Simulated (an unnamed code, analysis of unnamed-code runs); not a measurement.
# O_C-V_Si (−1) in a 64-atom cell of SiC (F-43m), part 2 of 3

How does the lattice of SiC (F-43m) respond to O_C-V_Si at charge −1, and which states lie at the filling edge? The model is a cell of 64 host atoms with 1 site emptied and 1 O put on a site of the host.

unnamed code; plane-wave PAW DFT, LDA; relaxation and single points of a defect supercell at fixed charge in a uniform background.

So far: The starting structure; Relaxation, LDA.

## (3) Single point on the relaxed structure

Level of this step: plane-wave PAW DFT, LDA; single point of a charged defect supercell on the structure relaxed with LDA (unnamed code).

The relaxed structure is kept and the sampling changed to a 2×2×2 shifted mesh. This run also reports how far each state near the gap is spread, and the spin density at the nuclei.

The sampling is now a 2×2×2 shifted mesh.

The input, qm1_M1.point/input.yaml:

```yaml
crystal:
  checkpoint: "../qm1_M1.relax_smeared.run"
  host: checkpoint
total_charge: -1
basis:
  ecutwfc: 420
  xc_grid: 2
hamiltonian:
  xc: lda
kpoints:
  mp_grid: { grid: [2, 2, 2], shift: [0.5, 0.5, 0.5] }
magnetization:
  spin_polarized: true
  initial_magnetization: 1
  spin_locking: { lock_magnetization: hard }
scf:
  occupations: { method: fermi_dirac, width: 0.01 }
  max_iter: 100
output:
  forces: true
  eigenvalues: true
  charged_corrections:
    epsilon: 7.01
    static_epsilon: 10.34
    defect_position: [0.5, 0.5, 0.5]
  eigenstates: { localisation: true }
  populations: true
  efg: {}
  band_densities: [{ bands: [v1, v1] }, { bands: [c1, c1] }]
  write_density: true
  write_potential: true
  volumetric_format: npy
  elf: true
checkpoint:
  write: "../qm1_M1.point.run"
  compress: false
  write_wavefunctions: false
  write_every: 100000
```

Run with:

```bash
> dft run input.yaml --threads 4 --pin off --max-ram 8478MiB --backend cpu --events-out ev --progress --plain --runs-dir out
```

Numbers of over 12 decimals in the logs are rounded to 6 here.

Output:

```text
[...]
Warning: at least one further symmetry operation maps every atom of the structure, as the run holds it, onto an atom to within 2.88e-5 (fractional), and is not used: no operation is sought that the atoms, as the run holds them, miss by more than 2.00e-5, [...]
crystal.checkpoint: the structure is that of <dir>, a `relax` run, at its step 7: its result, under lda at a charge of -1 e; 63 atoms read, 3 with a starting moment; this run starts in the magnetic order that was found there; [...]
[...]
Crystal: 63 atoms, lattice volume = 649.000 Å³
Basis set: ecut = 420 eV, 12797 PW (Γ), exchange–correlation on 120×120×120 points (8 copies of the dense FFT grid, shifted against one another)
Bands: 191, of which v1, the nominal top of the filled ones, is band 128 counted from 1 (127 counted from 0)
Symmetry: 1 space group operations
[...]
k-points: 4 of 8 (time reversal used)
[...]
Starting moments: Σ|m| = 1 μB on 3 of 63 sites
[...]
SCF iter   1: F=—  HF=-27026.356784 eV  |F-HF|=—  |Δ(HF+E_count)|=         —  Δρ=8.67e-2 (↑7.96e-2 ↓8.67e-2)  dr2=2.49e2  dr2_m=5.91e-1  M=1.000 μB ∫|m|=1.152 μB  β_m=0.30  ethr=3.10e-3  ⟨swp⟩=7.0  Hψ=6582  notcnv=0  defer=362
[...]
SCF iter  14: F=-26958.335570 eV  HF=-26958.335570 eV  |F-HF|=2.25e-9  |Δ(HF+E_count)|=   1.73e-9  Δρ=3.81e-7 (↑2.78e-7 ↓3.81e-7)  dr2=3.61e-9  dr2_m=8.56e-11  M=1.000 μB ∫|m|=1.067 μB  ethr=1.05e-11  ⟨swp⟩=7.0  Hψ=7441  notcnv=0
SCF 1 converged in 14 iterations: F = -26958.335570 eV  dr2 = 3.61e-9
[...]
SCF converged after 14 iterations
Stability checked in part: among states of this total moment the steps that led to this state did not find it unstable. No probe was made; neither looks for a lower state of another moment (fixed_total_moment; see scf.lower_state_search)
Magnetization: 1.0000 μB (128.0000 up, 127.0000 down)
Absolute magnetization: 1.0685 μB (∫|ρ↑−ρ↓|, with the PAW one-centre terms)
[...]
Per-site moments (μB) at R_I (Å): [(2.5712257659122344e-5, 0.773684), (-0.000255362, 0.769815), (-0.000255359, 0.769840), [... 60 left out ...]
Free energy (F): -26958.335570 eV
[...]
Internal energy: -26958.330600 eV  (E = F + TS)
E sigma→0 (E₀):  -26958.333085 eV
Entropy (-TS):   -0.004970 eV (-0.079 meV/atom)
Fermi energy:    10.722509 (↑ 10.790235, ↓ 10.722509) eV
[...]
--- Forces (eV/Å), atoms counted from 1 ---
  atom   1  Si    -0.21968844    -0.21961880     0.21974107
  atom   2  Si    -0.25046472     0.28668832    -0.28687292
  [... 5 atoms left out ...]
  atom   8  O      0.01602985     0.01464661    -0.01522848
  [... 18 atoms left out ...]
  atom  27  Si     0.54038914    -0.17452528    -0.51375445
  atom  28  Si     0.53992409     0.51321777     0.17450371
  [... 2 atoms left out ...]
  atom  31  C     -0.22512192    -0.15841428     0.15966885
  [... 10 atoms left out ...]
  atom  42  Si     0.51474982    -0.17375706    -0.54130709
  [... 1 atom left out ...]
  atom  44  Si    -0.17382050     0.51545899    -0.54148827
  [... 1 atom left out ...]
  atom  46  C     -0.15672175    -0.15885025     0.22296831
  [... 3 atoms left out ...]
  atom  50  Si     0.51467712     0.54083054     0.17281589
  atom  51  Si    -0.17249696     0.54087166    -0.51503578
  [... 1 atom left out ...]
  atom  53  C     -0.15617302    -0.21912914     0.15686262
  [... 10 atoms left out ...]
  max |Σ_I F_I| component: 2.18e-5 eV/Å
--- PAW observables at the nuclei: V_zz in 10²¹ V/m², potentials from the cell's mean, atoms counted from 1 ---
  [... 14 lines on atoms farther from the defect left out ...]
  atom   8  O  V_zz =   -11.456356   η = 0.0001   by run symmetry: allowed
            electrostatic potential = -622.813944 V   contact ρ = 2123.593322 e/Å³   contact ρ_s (e/Å³): all electrons -0.046320, valence -0.044636
  [... 36 lines on atoms farther from the defect left out ...]
  atom  27  Si V_zz =    -2.727881   η = 0.1259   by run symmetry: allowed
[...]
atom  28  Si V_zz =    -2.728084   η = 0.1258   by run symmetry: allowed
[...]
atom  31  C  V_zz =    +0.370814   η = 0.0282   by run symmetry: allowed
[...]
atom  42  Si V_zz =    -2.727929   η = 0.1249   by run symmetry: allowed
[...]
atom  44  Si V_zz =    -2.726693   η = 0.1247   by run symmetry: allowed
[...]
atom  46  C  V_zz =    +0.371624   η = 0.0244   by run symmetry: allowed
[...]
atom  50  Si V_zz =    -2.729758   η = 0.1239   by run symmetry: allowed
[...]
atom  51  Si V_zz =    -2.729642   η = 0.1240   by run symmetry: allowed
[...]
atom  53  C  V_zz =    +0.370108   η = 0.0209   by run symmetry: allowed
[...]
--- Charged-cell corrections in eV (Makov–Payne, q = -1.000 e, ε = 7.010 of the electrons, 10.340 with the ions) ---
[...]
E_corr1          = +0.336584  (monopole, q²α_M/2εL)
  F Makov-Payne    = n/a  (the rows are of the electrons' constant alone; dft place-levels tells what screens the charge)
[...]
--- Band table (eV; the first three rows and the last of 8) ---
[...]
[... further k-points left out ...]
--- Löwdin populations: 63 sites ---
  site symbol       q [e]    m [muB]
     0     Si      2.9671    -0.0001
     1     Si      2.9669    -0.0009
  [... 5 atoms left out ...]
     7      O      6.6595    -0.0004
  [... 18 atoms left out ...]
    26     Si      2.9640    -0.0049
    27     Si      2.9640    -0.0049
  [... 2 atoms left out ...]
    30      C      4.9432     0.2716
  [... 10 atoms left out ...]
    41     Si      2.9640    -0.0049
  [... 1 atom left out ...]
    43     Si      2.9641    -0.0049
  [... 1 atom left out ...]
    45      C      4.9432     0.2718
  [... 3 atoms left out ...]
    49     Si      2.9640    -0.0048
    50     Si      2.9640    -0.0049
  [... 1 atom left out ...]
    52      C      4.9433     0.2715
  [... 10 atoms left out ...]
  spilling = 0.010375 (of n_electrons = 255.000000)
--- Band densities, each state counted as filled ---
  window                                       electrons  max residual (eV)  cut levels
  bands: [v1, v1]                    1.000000 + 1.000000             5.5e-7           2
  bands: [c1, c1]                    1.000000 + 1.000000             3.7e-4           0
```

Elapsed: 2.2 min, on 4 threads of Arm Neoverse V2, shared host; peak memory 2.7 GiB; 7.7 min of CPU time.

Under LDA at a 2×2×2 shifted mesh the largest force component on this structure is 0.68 eV/Å, so it isn't at rest in these settings.

States next to the filling edge at the first k-point, on the run's own zero (eigenstates.tsv). The participation number counts the atoms that a state is spread over, of 63; bands count from 0.

```csv
spin,band,energy (eV),occupation,participation,largest share on,share
down,120,8.376,1.00,36.8,C63,0.08
down,121,8.376,1.00,36.8,C63,0.08
down,122,8.606,1.00,41.9,C29,0.04
down,123,8.776,1.00,40.3,C40,0.05
down,124,8.776,1.00,40.3,C24,0.05
down,125,9.141,1.00,9.4,C31,0.18
down,126,10.771,0.01,5.6,C53,0.37
down,127,10.771,0.01,5.6,C46,0.36
down,128,11.159,0.00,48.5,Si12,0.05
down,129,11.514,0.00,58.7,Si4,0.03
down,130,11.514,0.00,58.7,Si10,0.03
up,122,8.576,1.00,42.4,C29,0.04
up,123,8.747,1.00,40.8,C40,0.05
up,124,8.747,1.00,40.8,C24,0.05
up,125,8.878,1.00,9.4,C31,0.18
up,126,10.437,1.00,5.5,C46,0.38
up,127,10.437,1.00,5.5,C53,0.35
up,128,11.137,0.00,48.0,Si12,0.05
up,129,11.503,0.00,58.5,Si4,0.03
up,130,11.503,0.00,58.5,Si2,0.03
up,131,12.488,0.00,49.0,O8,0.04
up,132,12.765,0.00,54.4,Si34,0.04
```

Löwdin populations of the atoms near the centre, and their excess over far atoms of the same element, which can also hold differences between inequivalent host sites (the log counts sites from 0):

```csv
atom,distance from the centre (Å),electrons,excess
C31,2.02,4.943,-0.033
C46,2.02,4.943,-0.033
C53,2.03,4.943,-0.033
O8,2.19,6.660,-
Si27,3.03,2.964,-0.007
Si28,3.03,2.964,-0.007
Si42,3.03,2.964,-0.007
Si50,3.03,2.964,-0.007
```

The largest moments in the atoms' spheres: C46 0.14, C31 0.14, C53 0.14, C47 0.01, C45 0.01, C30 0.01 μB.

Contact couplings A = (2/3) μ0 ge μB gN μN ρs / (2S h), for each element's most abundant magnetic isotope:

```csv
atom,isotope,distance from the centre (Å),contact spin density (e/Å³),A (MHz)
C46,13C,2.02,0.251,41.7
C31,13C,2.02,0.250,41.7
C53,13C,2.03,0.250,41.7
Si58,29Si,3.05,-0.0784,10.3
Si57,29Si,3.04,-0.0783,10.3
Si59,29Si,3.05,-0.0783,10.3
Si42,29Si,3.03,-0.0720,9.5
Si44,29Si,3.03,-0.0720,9.5
Si27,29Si,3.03,-0.0719,9.5
Si28,29Si,3.03,-0.0719,9.5
```

Spin density in the ac plane at fractional y = 0.500, through the centre, with atoms of Si within 0.45 Å of it.

Ten even steps from '_' (-0.11 × 1e-2 e/Å³) to '@' (1.53 × 1e-2 e/Å³), each cell a mean:
```
__..____________________________________________
....____________________________________________
______......__________________________......____
______..::..__________________________..::..____
____....::::________________________..::....____
______......__________________________..________
__________________..........::....______________
______________..--++==::::--++**==..____________
______________::**@@##--::++%%@@**::____________
______________--##@@##--::==%%@@++::____________
____________..::++**==::..::==++--..____________
____________....::--::..__..::::::..____________
______________........__..::----::..____________
______________________..::==####==..____________
______________________..--**@@@@++..____________
______________________..::++##**--______________
______________________....::--::..______________
________________________....____________________
____________________________________..::....____
____________________________________..::::..____
____________________________________........____
______________________________________..________
____________________________________________....
____________________________________________..__
```
Columns run along a (8.7 Å), rows up along c (8.7 Å). Atoms in or near the plane, at fractional coordinates: Si at (0.00, 0.00), Si at (0.25, 0.25), Si at (0.00, 0.50), Si at (0.25, 0.75), Si at (0.50, 0.00), Si at (0.75, 0.25), Si at (0.75, 0.75).

Valence density in the ac plane at fractional y = 0.500, through the centre, with atoms of Si within 0.45 Å of it. It is the smooth field of the valence electrons, not physical close to the nuclei.

Ten even steps from '0' (0.03 e/Å³) to '9' (0.46 e/Å³), each cell a mean:
```
268521113684268521113684
799642235798799642235798
677765456776677765457776
345788788653345788788753
124797588531124786588531
013673147520013672157421
013684268521013684268521
224798788521013698788642
456776666421113566677765
788753333311012333345798
588631111100001111124796
157521000000000100013672
268521000000000110013684
799642110000001222234798
678875322100013455456776
346898643200013688788653
124797454210013686488531
013672146310013672157421
113783278521113684368521
235898799742235798798642
457887678865557776677765
788753346898788643345798
588531124796588531124796
157521013673157421013673
```
Columns run along a (8.7 Å), rows up along c (8.7 Å). Atoms in or near the plane, at fractional coordinates: Si at (0.00, 0.00), Si at (0.25, 0.25), Si at (0.00, 0.50), Si at (0.25, 0.75), Si at (0.50, 0.00), Si at (0.75, 0.25), Si at (0.75, 0.75).

ELF in the ac plane at fractional y = 0.500, through the centre, with atoms of Si within 0.45 Å of it. It is the smooth field of the valence electrons, not physical close to the nuclei.

Values, 13 rows by 16 columns, each cell a mean:
```
0.29 0.56 0.40 0.13 0.08 0.27 0.56 0.40 0.29 0.57 0.41 0.13 0.08 0.26 0.55 0.40
0.36 0.59 0.64 0.47 0.37 0.59 0.62 0.45 0.36 0.58 0.62 0.46 0.38 0.61 0.62 0.44
0.07 0.27 0.56 0.40 0.28 0.52 0.36 0.11 0.07 0.23 0.50 0.35 0.29 0.56 0.39 0.11
0.05 0.19 0.45 0.30 0.26 0.46 0.35 0.08 0.05 0.23 0.50 0.32 0.25 0.45 0.32 0.09
0.28 0.50 0.64 0.50 0.41 0.70 0.61 0.21 0.11 0.45 0.71 0.55 0.38 0.62 0.59 0.38
0.34 0.62 0.45 0.18 0.14 0.36 0.44 0.17 0.08 0.27 0.34 0.19 0.11 0.31 0.61 0.47
0.24 0.40 0.29 0.07 0.03 0.05 0.06 0.04 0.05 0.10 0.11 0.05 0.03 0.17 0.42 0.26
0.41 0.67 0.57 0.37 0.13 0.09 0.07 0.03 0.15 0.45 0.51 0.30 0.20 0.41 0.65 0.54
0.19 0.42 0.70 0.66 0.28 0.25 0.13 0.03 0.13 0.46 0.70 0.53 0.37 0.65 0.51 0.26
0.04 0.18 0.42 0.28 0.24 0.35 0.24 0.05 0.04 0.19 0.41 0.24 0.24 0.39 0.28 0.06
0.13 0.34 0.61 0.44 0.38 0.74 0.56 0.22 0.13 0.35 0.61 0.46 0.37 0.66 0.47 0.19
0.40 0.64 0.57 0.35 0.29 0.52 0.66 0.53 0.41 0.65 0.56 0.33 0.28 0.52 0.66 0.53
0.26 0.44 0.31 0.08 0.05 0.20 0.46 0.30 0.26 0.44 0.31 0.07 0.05 0.20 0.46 0.30
```
Columns run along a (8.7 Å), rows up along c (8.7 Å). Atoms in or near the plane, at fractional coordinates: Si at (0.00, 0.00), Si at (0.25, 0.25), Si at (0.00, 0.50), Si at (0.25, 0.75), Si at (0.50, 0.00), Si at (0.75, 0.25), Si at (0.75, 0.75).

(Part 2 of 3 ends here.)

[Logs are printed without paths, hosts, clocks, repeated set-up lines and the standing remarks that a program may print on its own settings, such as how far it seeks lower states.]

[Hosts, paths, dates, database ids (printed as entryN), source tags and the programs' standing remarks are cut or masked in the printed files.]

[A defect's name tells the site on which it was built; relaxed atoms can leave that site.]

[For some hosts the program warned that the k-mesh of the response run may be too coarse for force constants and the static dielectric constant; such warnings are not shown here.]
